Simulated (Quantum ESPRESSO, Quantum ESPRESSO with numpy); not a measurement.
# BAs under biaxial strain, [001] free, part 3 of 3

How do the gap, the valleys and the masses of BAs change in a film strained to its substrate, grown along [001]? The cell was relaxed beforehand at this level; its volume lies 2.0 % over that of the starting entry.

Quantum ESPRESSO 7.5; DFT PBE, scalar-relativistic, plane waves, PseudoDojo norm-conserving pseudopotentials, table sr-pbe-0.4.1-standard.

So far, gap (eV): step 4 (band edges, strain +0 %) 1.21; step 8 (strain 0.005) 1.11; step 10 (strain -0.01) 1.09; step 12 (strain 0.01) 1.01; step 14 (strain -0.015) 1.02.

**16. Band edges, strain +1.5 %**

bands.in

```
&control
  verbosity = 'high'
   calculation = 'bands'
   prefix = 'x'
   outdir = './tmp'
   pseudo_dir = './pseudo'
/
&system
  nbnd = 17
   ibrav = 0
   nat = 2
   ntyp = 2
   ecutwfc = 84.0
   occupations = 'smearing'
   smearing = 'gaussian'
   degauss = 0.001
/
&electrons
  diago_full_acc = .true.
  diago_thr_init = 1.0d-9
   conv_thr = 1.0d-10
   mixing_beta = 0.7
   electron_maxstep = 100
/
ATOMIC_SPECIES
 B      10.8100  B.upf
 As     74.9216  As.upf
CELL_PARAMETERS angstrom
     0.000000000    2.440452558    2.387362997
     2.440452558    0.000000000    2.387362997
     2.440452558    2.440452558    0.000000000
ATOMIC_POSITIONS crystal
 B      0.000000000   0.000000000   0.000000000
 As     0.750000000   0.750000000   0.750000000
K_POINTS crystal
 212
   0.000000000  0.397503178  0.397503178 1
   0.000000000  0.413039581  0.413039581 1
   0.015536404  0.397503178  0.413039581 1
   0.015198425  0.412701603  0.397503178 1
   0.010985896  0.408489074  0.419474970 1
  -0.010985896  0.408489074  0.397503178 1
   0.010746909  0.419235983  0.408489074 1
  -0.010746909  0.397742165  0.408489074 1
      [... 204 more points cut here ...]
```

The run is started by

```bash
OMP_NUM_THREADS=1 mpirun -n 4 pw.x -nk 4 -in bands.in > bands.out
```

Output:

```text
[banner, memory and clock lines left out]
Program PWSCF v.7.5

     Atomic positions and unit cell read from directory:
     ./tmp/x.save/

     Message from routine setup:
     using ibrav=0 with symmetry is DISCOURAGED, use correct ibrav instead

     G-vector sticks info

     bravais-lattice index     =            0
     lattice parameter (alat)  =       6.4515  a.u.
     unit-cell volume          =     191.9048 (a.u.)^3
     number of atoms/cell      =            2
     number of atomic types    =            2
     number of electrons       =        18.00
[...]
k = 0.5778-0.0000-0.0000 (  2482 PWs)   bands (ev):

   -25.1838 -25.1679 -25.1670 -25.1669 -25.1594  -1.1291   3.2161   6.9814
[...]
28.9584

          k = 0.5561 0.0217 0.0000 (  2491 PWs)   bands (ev):

[...]
29.2156

          k = 0.5561 0.0000 0.0217 (  2490 PWs)   bands (ev):

[...]
29.2710

     [... levels at further points cut ...]
          k = 0.0249-0.0249-0.0251 (  2518 PWs)   bands (ev):

   -25.1799 -25.1799 -25.1780 -25.1639 -25.1635  -4.3288  10.4166  10.5593
    10.7251  13.8620  14.0069  14.0093  14.9493  20.1579  23.1166  23.6265
    24.8341

     XML data file, pseudopotentials, collected wavefunctions
```

The job ended after 15 s (4 MPI ranks of INTEL XEON PLATINUM 8581C at 2.30GHz (Emerald Rapids), shared host; peak memory 0.12 GiB; 59 s of CPU time).

Principal masses from central differences at 0.008 and 0.03 1/Å; none where several bands meet, where no mass tensor could be fitted or where the gap at the point is too small for a parabola; 0.04 and 0.08 1/Å away from Γ, extrapolated to zero step, since the plane-wave count jumps with k; further search points (duplicates, points on the flank of a listed extremum, points without a mass tensor) are left out. Band extrema:

| band | point | k1 | k2 | k3 | valleys in the zone | degeneracy | E - E_VBM (eV) | direct gap there (eV) | m1 (m_e) | m2 (m_e) | m3 (m_e) | DOS mass of one valley (m_e) | conductivity mass (m_e) | non-parabolicity (1/eV) |
| --- | --- | --- | --- | --- | --- | --- | --- | --- | --- | --- | --- | --- | --- | --- |
| conduction | (0,0.4,0.4) | 0 | 0.3975 | 0.3975 | 4 | 1 | 1.196 | 4.914 | 0.215 | 0.219 | 1.11 | 0.374 | 0.297 | - |
| conduction | (-0.4,-0.4,0) | -0.397 | -0.397 | 0 | 2 | 1 | 0.9169 | 4.846 | 0.219 | 0.219 | 1.07 | 0.372 | 0.298 | - |
| valence | Γ | 0 | 0 | 0 | 1 | 1 | 0 | 3.011 | 0.207 | 0.228 | 0.228 | 0.22 | 0.22 | - |

The gap is 0.917 eV, -297 meV against the first member of the series.

**17. Cell, strain -2 %**

The cell differs from the one that the last finished run ended in (a 3.414 → 3.383 Å, b 3.414 → 3.383 Å, c 3.451 → 3.332 Å, α 59.6 → 60.5°, β 59.6 → 60.5°, γ 60.7 → 59.0°).

scf.in

```
&control
   calculation = 'scf'
   prefix = 'x'
   outdir = './tmp'
   pseudo_dir = './pseudo'
   tprnfor = .true.
   tstress = .true.
/
&system
   ibrav = 0
   nat = 2
   ntyp = 2
   ecutwfc = 84.0
   occupations = 'smearing'
   smearing = 'gaussian'
   degauss = 0.001
/
&electrons
   conv_thr = 1.0d-10
   mixing_beta = 0.7
   electron_maxstep = 100
/
ATOMIC_SPECIES
 B      10.8100  B.upf
 As     74.9216  As.upf
CELL_PARAMETERS angstrom
     0.000000000    2.356299022    2.427453660
     2.356299022    0.000000000    2.427453660
     2.356299022    2.356299022    0.000000000
ATOMIC_POSITIONS crystal
 B      0.000000000   0.000000000   0.000000000
 As     0.750000000   0.750000000   0.750000000
K_POINTS automatic
 8 8 8 0 0 0
```

The run is started by

```bash
OMP_NUM_THREADS=1 mpirun -n 4 pw.x -nk 4 -in scf.in > scf.out
```

Output:

```text
[banner, memory and clock lines left out]
Program PWSCF v.7.5

     Message from routine setup:
     using ibrav=0 with symmetry is DISCOURAGED, use correct ibrav instead

     G-vector sticks info

     bravais-lattice index     =            0
     lattice parameter (alat)  =       6.3929  a.u.
     unit-cell volume          =     181.9024 (a.u.)^3
     number of atoms/cell      =            2
     number of atomic types    =            2
[...]
Total force =     0.000000     Total SCF correction =     0.000000

     Computing stress (Cartesian axis) and pressure

          total   stress  (Ry/bohr**3)                   (kbar)     P=       43.36
   0.00044221   0.00000000   0.00000000           65.05        0.00        0.00
   0.00000000   0.00044221  -0.00000000            0.00       65.05       -0.00
  -0.00000000  -0.00000000  -0.00000021           -0.00       -0.00       -0.03

     XML data file, charge density, pseudopotentials, collected wavefunctions
[key lines of the parts left out:]
!    total energy              =    -218.01753307 Ry
the Fermi energy is    12.1192 ev
convergence has been achieved in   8 iterations
```

Elapsed: 5.7 s, on 4 MPI ranks; peak memory 0.12 GiB.

With a free strain of +0.96 %, built into this cell, the stress on the free axis is gone.

**18. Band edges, strain -2 %**

bands.in

```
&control
  verbosity = 'high'
   calculation = 'bands'
   prefix = 'x'
   outdir = './tmp'
   pseudo_dir = './pseudo'
/
&system
  nbnd = 17
   ibrav = 0
   nat = 2
   ntyp = 2
   ecutwfc = 84.0
   occupations = 'smearing'
   smearing = 'gaussian'
   degauss = 0.001
/
&electrons
  diago_full_acc = .true.
  diago_thr_init = 1.0d-9
   conv_thr = 1.0d-10
   mixing_beta = 0.7
   electron_maxstep = 100
/
ATOMIC_SPECIES
 B      10.8100  B.upf
 As     74.9216  As.upf
CELL_PARAMETERS angstrom
     0.000000000    2.356299022    2.427453660
     2.356299022    0.000000000    2.427453660
     2.356299022    2.356299022    0.000000000
ATOMIC_POSITIONS crystal
 B      0.000000000   0.000000000   0.000000000
 As     0.750000000   0.750000000   0.750000000
K_POINTS crystal
 212
   0.000000000  0.399365784  0.399365784 1
   0.000000000  0.414366450  0.414366450 1
   0.015000665  0.399365784  0.414366450 1
   0.015453650  0.414819434  0.399365784 1
   0.010607072  0.409972857  0.420579929 1
  -0.010607072  0.409972857  0.399365784 1
   0.010927381  0.420900237  0.409972857 1
  -0.010927381  0.399045476  0.409972857 1
      [... 204 more points cut here ...]
```

The run is started by

```bash
OMP_NUM_THREADS=1 mpirun -n 4 pw.x -nk 4 -in bands.in > bands.out
```

Output:

```text
[banner, memory and clock lines left out]
Program PWSCF v.7.5

     Atomic positions and unit cell read from directory:
     ./tmp/x.save/

     Message from routine setup:
     using ibrav=0 with symmetry is DISCOURAGED, use correct ibrav instead

     G-vector sticks info

     bravais-lattice index     =            0
     lattice parameter (alat)  =       6.3929  a.u.
     unit-cell volume          =     181.9024 (a.u.)^3
     number of atoms/cell      =            2
     number of atomic types    =            2
     number of electrons       =        18.00
[...]
k = 0.5949-0.0000 0.0000 (  2379 PWs)   bands (ev):

   -24.4110 -24.3927 -24.3918 -24.3912 -24.3802  -0.4269   3.9966   7.4547
[...]
30.1502

          k = 0.5734 0.0215-0.0000 (  2379 PWs)   bands (ev):

[...]
30.4823

          k = 0.5734-0.0000 0.0215 (  2375 PWs)   bands (ev):

[...]
30.4324

     [... levels at further points cut ...]
          k = 0.0350-0.0350-0.0249 (  2361 PWs)   bands (ev):

   -24.4084 -24.4057 -24.4056 -24.3865 -24.3863  -3.9415  11.1138  11.3940
    11.5726  14.8332  14.8418  15.0923  16.5197  21.3300  23.9940  24.6487
    25.6445

     XML data file, pseudopotentials, collected wavefunctions
```

The job ended after 13 s (4 MPI ranks; peak memory 0.12 GiB).

Principal masses from central differences at 0.008 and 0.03 1/Å; none where several bands meet, where no mass tensor could be fitted or where the gap at the point is too small for a parabola; 0.04 and 0.08 1/Å away from Γ, extrapolated to zero step, since the plane-wave count jumps with k; further search points (duplicates, points on the flank of a listed extremum, points without a mass tensor) are left out. Band extrema:

| band | point | k1 | k2 | k3 | valleys in the zone | degeneracy | E - E_VBM (eV) | direct gap there (eV) | m1 (m_e) | m2 (m_e) | m3 (m_e) | DOS mass of one valley (m_e) | conductivity mass (m_e) | non-parabolicity (1/eV) |
| --- | --- | --- | --- | --- | --- | --- | --- | --- | --- | --- | --- | --- | --- | --- |
| conduction | (0,0.4,0.4) | 0 | 0.3994 | 0.3994 | 4 | 1 | 0.9576 | 5.002 | 0.213 | 0.218 | 1.08 | 0.369 | 0.294 | - |
| conduction | (-0.4,-0.4,0) | -0.3997 | -0.3997 | 0 | 2 | 1 | 1.346 | 5.149 | 0.213 | 0.213 | 1.13 | 0.371 | 0.292 | - |
| valence | Γ | 0 | 0 | 0 | 1 | 2 | 0 | 3.148 | - | - | - | - | - | - |

The gap is 0.958 eV, -256 meV against the first member of the series.

**19. Cell, strain +2 %**

The cell differs from the one that the last finished run ended in (a 3.383 → 3.419 Å, b 3.383 → 3.419 Å, c 3.332 → 3.468 Å, α 60.5 → 59.5°, β 60.5 → 59.5°, γ 59.0 → 61.0°).

scf.in, as its differences from that of step 17:

```diff
@@ -26,5 +26,5 @@
 CELL_PARAMETERS angstrom
-     0.000000000    2.356299022    2.427453660
-     2.356299022    0.000000000    2.427453660
-     2.356299022    2.356299022    0.000000000
+     0.000000000    2.452474492    2.381618209
+     2.452474492    0.000000000    2.381618209
+     2.452474492    2.452474492    0.000000000
 ATOMIC_POSITIONS crystal
```

The run is started by

```bash
OMP_NUM_THREADS=1 mpirun -n 4 pw.x -nk 4 -in scf.in > scf.out
```

Output:

```text
[banner, memory and clock lines left out]
Program PWSCF v.7.5

     Message from routine setup:
     using ibrav=0 with symmetry is DISCOURAGED, use correct ibrav instead

     G-vector sticks info

     bravais-lattice index     =            0
     lattice parameter (alat)  =       6.4602  a.u.
     unit-cell volume          =     193.3338 (a.u.)^3
     number of atoms/cell      =            2
     number of atomic types    =            2
[...]
Total force =     0.000000     Total SCF correction =     0.000000

     Computing stress (Cartesian axis) and pressure

          total   stress  (Ry/bohr**3)                   (kbar)     P=      -36.99
  -0.00037732  -0.00000000   0.00000000          -55.51       -0.00        0.00
   0.00000000  -0.00037732  -0.00000000            0.00      -55.51       -0.00
  -0.00000000  -0.00000000   0.00000026           -0.00       -0.00        0.04

     XML data file, charge density, pseudopotentials, collected wavefunctions
[key lines of the parts left out:]
!    total energy              =    -218.01769195 Ry
the Fermi energy is    11.4172 ev
convergence has been achieved in   8 iterations
```

Elapsed: 5.4 s, on 4 MPI ranks; peak memory 0.12 GiB.

With a free strain of -0.95 %, built into this cell, the stress on the free axis is gone.

**20. Band edges, strain +2 %**

bands.in

```
&control
  verbosity = 'high'
   calculation = 'bands'
   prefix = 'x'
   outdir = './tmp'
   pseudo_dir = './pseudo'
/
&system
  nbnd = 17
   ibrav = 0
   nat = 2
   ntyp = 2
   ecutwfc = 84.0
   occupations = 'smearing'
   smearing = 'gaussian'
   degauss = 0.001
/
&electrons
  diago_full_acc = .true.
  diago_thr_init = 1.0d-9
   conv_thr = 1.0d-10
   mixing_beta = 0.7
   electron_maxstep = 100
/
ATOMIC_SPECIES
 B      10.8100  B.upf
 As     74.9216  As.upf
CELL_PARAMETERS angstrom
     0.000000000    2.452474492    2.381618209
     2.452474492    0.000000000    2.381618209
     2.452474492    2.452474492    0.000000000
ATOMIC_POSITIONS crystal
 B      0.000000000   0.000000000   0.000000000
 As     0.750000000   0.750000000   0.750000000
K_POINTS crystal
 212
   0.000000000  0.397331339  0.397331339 1
   0.000000000  0.412944276  0.412944276 1
   0.015612938  0.397331339  0.412944276 1
   0.015161852  0.412493191  0.397331339 1
   0.011040014  0.408371353  0.419411367 1
  -0.011040014  0.408371353  0.397331339 1
   0.010721049  0.419092401  0.408371353 1
  -0.010721049  0.397650304  0.408371353 1
      [... 204 more points cut here ...]
```

The run is started by

```bash
OMP_NUM_THREADS=1 mpirun -n 4 pw.x -nk 4 -in bands.in > bands.out
```

Output:

```text
[banner, memory and clock lines left out]
Program PWSCF v.7.5

     Atomic positions and unit cell read from directory:
     ./tmp/x.save/

     Message from routine setup:
     using ibrav=0 with symmetry is DISCOURAGED, use correct ibrav instead

     G-vector sticks info

     bravais-lattice index     =            0
     lattice parameter (alat)  =       6.4602  a.u.
     unit-cell volume          =     193.3338 (a.u.)^3
     number of atoms/cell      =            2
     number of atomic types    =            2
     number of electrons       =        18.00
[...]
k = 0.5756-0.0000-0.0000 (  2502 PWs)   bands (ev):

   -25.2884 -25.2728 -25.2719 -25.2718 -25.2647  -1.2212   3.1112   6.9121
[...]
28.6952

          k = 0.5539 0.0218 0.0000 (  2506 PWs)   bands (ev):

[...]
28.9527

          k = 0.5539 0.0000 0.0218 (  2505 PWs)   bands (ev):

[...]
29.0038

     [... levels at further points cut ...]
          k = 0.0250-0.0250-0.0251 (  2544 PWs)   bands (ev):

   -25.2846 -25.2846 -25.2821 -25.2692 -25.2685  -4.3786  10.2845  10.4233
    10.6473  13.7072  13.8989  13.9026  14.7445  20.0102  22.8818  23.5326
    24.6705

     XML data file, pseudopotentials, collected wavefunctions
```

It took 15 s on 4 MPI ranks; peak memory 0.12 GiB.

Principal masses from central differences at 0.008 and 0.03 1/Å; none where several bands meet, where no mass tensor could be fitted or where the gap at the point is too small for a parabola; 0.04 and 0.08 1/Å away from Γ, extrapolated to zero step, since the plane-wave count jumps with k; further search points (duplicates, points on the flank of a listed extremum, points without a mass tensor) are left out. Band extrema:

| band | point | k1 | k2 | k3 | valleys in the zone | degeneracy | E - E_VBM (eV) | direct gap there (eV) | m1 (m_e) | m2 (m_e) | m3 (m_e) | DOS mass of one valley (m_e) | conductivity mass (m_e) | non-parabolicity (1/eV) |
| --- | --- | --- | --- | --- | --- | --- | --- | --- | --- | --- | --- | --- | --- | --- |
| conduction | (0,0.4,0.4) | 0 | 0.3973 | 0.3973 | 4 | 1 | 1.191 | 4.894 | 0.215 | 0.22 | 1.11 | 0.374 | 0.297 | - |
| conduction | (-0.4,-0.4,0) | -0.3965 | -0.3965 | 0 | 2 | 1 | 0.8216 | 4.802 | 0.22 | 0.22 | 1.07 | 0.372 | 0.299 | - |
| valence | Γ | 0 | 0 | 0 | 1 | 1 | 0 | 2.93 | 0.203 | 0.225 | 0.225 | 0.217 | 0.217 | - |

The gap is 0.822 eV, -392 meV against the first member of the series.

**21. The series**

This step: DFT PBE, scalar-relativistic, plane waves, PseudoDojo norm-conserving pseudopotentials, table sr-pbe-0.4.1-standard (Quantum ESPRESSO with numpy post-processing).

In-plane strain imposed, axis 001 free. Series, by row:

| imposed strain | strain of the first free axis | strain of the second free axis | pressure (GPa) | volume (Å³/atom) | gap (eV) | VBM | CBM | electron conductivity mass (m_e) | hole conductivity mass (m_e) | next valence level below the top (eV) | next conduction valley above the bottom (eV) |
| --- | --- | --- | --- | --- | --- | --- | --- | --- | --- | --- | --- |
| -0.02 | 0.00959 | - | 4.34 | 13.48 | 0.9576 | Γ | (0,0.4,0.4) | 0.294 | - | - | 0.3887 |
| -0.015 | 0.00722 | - | 3.19 | 13.58 | 1.023 | Γ | (0,0.4,0.4) | 0.294 | - | - | 0.2902 |
| -0.01 | 0.00484 | - | 2.09 | 13.69 | 1.088 | Γ | (0,0.4,0.4) | 0.294 | - | - | 0.1927 |
| -0.005 | 0.00245 | - | 1.03 | 13.79 | 1.151 | Γ | (0,0.4,0.4) | 0.295 | - | 0.0725 | 0.0962 |
| 0 | 1.30e-4 | - | 0 | 13.9 | 1.214 | Γ | (0,0.4,0.4) | 0.295 | 0.387 | - | - |
| 0.005 | -0.00231 | - | -0.97 | 14.01 | 1.114 | Γ | (-0.4,-0.4,0) | 0.296 | 0.228 | 0.0691 | 0.0934 |
| 0.01 | -0.00469 | - | -1.92 | 14.11 | 1.014 | Γ | (-0.4,-0.4,0) | 0.297 | 0.223 | - | 0.1865 |
| 0.015 | -0.00708 | - | -2.82 | 14.22 | 0.9169 | Γ | (-0.4,-0.4,0) | 0.298 | 0.22 | - | 0.2786 |
| 0.02 | -0.00947 | - | -3.7 | 14.32 | 0.8216 | Γ | (-0.4,-0.4,0) | 0.299 | 0.217 | - | 0.3697 |

**22. What came out**

| Item | Value |
| --- | --- |
| strain -2 % | gap 0.958 eV, electron conductivity mass 0.294 mₑ |
| strain -1.5 % | gap 1.023 eV, electron conductivity mass 0.294 mₑ |
| strain -1 % | gap 1.088 eV, electron conductivity mass 0.294 mₑ |
| strain -0.5 % | gap 1.151 eV, electron conductivity mass 0.295 mₑ |
| strain +0 % | gap 1.214 eV, electron conductivity mass 0.295 mₑ |
| strain +0.5 % | gap 1.114 eV, electron conductivity mass 0.296 mₑ |
| strain +1 % | gap 1.014 eV, electron conductivity mass 0.297 mₑ |
| strain +1.5 % | gap 0.917 eV, electron conductivity mass 0.298 mₑ |
| strain +2 % | gap 0.822 eV, electron conductivity mass 0.299 mₑ |

Under compression the gap changes by -128 meV for each per cent of compression (line through 5 points, worst residual 1 meV). Under tension the gap changes by -196 meV for each per cent of tension (line through 5 points, worst residual 2 meV). At small strain the free axis responds with -0.48 times the imposed strain, which is −2C12/C11 in a cubic crystal. The strain splits the valence top: the next level lies 72 meV below it at -0.5 % and 69 meV below it at +0.5 %. Without spin–orbit coupling, spacings that are not well above its splitting, and the hole masses, are not those of the real crystal. The structure type is kept, and no dislocations or phase changes relieve the strain. The electron mass in the table averages three directions; which valleys are lowest decides the masses in and across the plane. Masses in the series are curvatures where the edge is a single band and thermal averages where it is degenerate or crowded, so they are not all alike in kind. Semilocal functionals usually give gaps that are too small, and light masses that are too light along with them. Spin–orbit coupling is left out, which can shift and split bands of the heavier elements.

[Launcher and loader lines and one remark on files are left out of these logs.]

[Logs are printed without paths, hosts, clocks, repeated set-up lines and the standing remarks that a program may print on its own settings, such as how far it seeks lower states.]

[Hosts, paths, dates, database ids (printed as entryN), source tags and the programs' standing remarks are cut or masked in the printed files.]
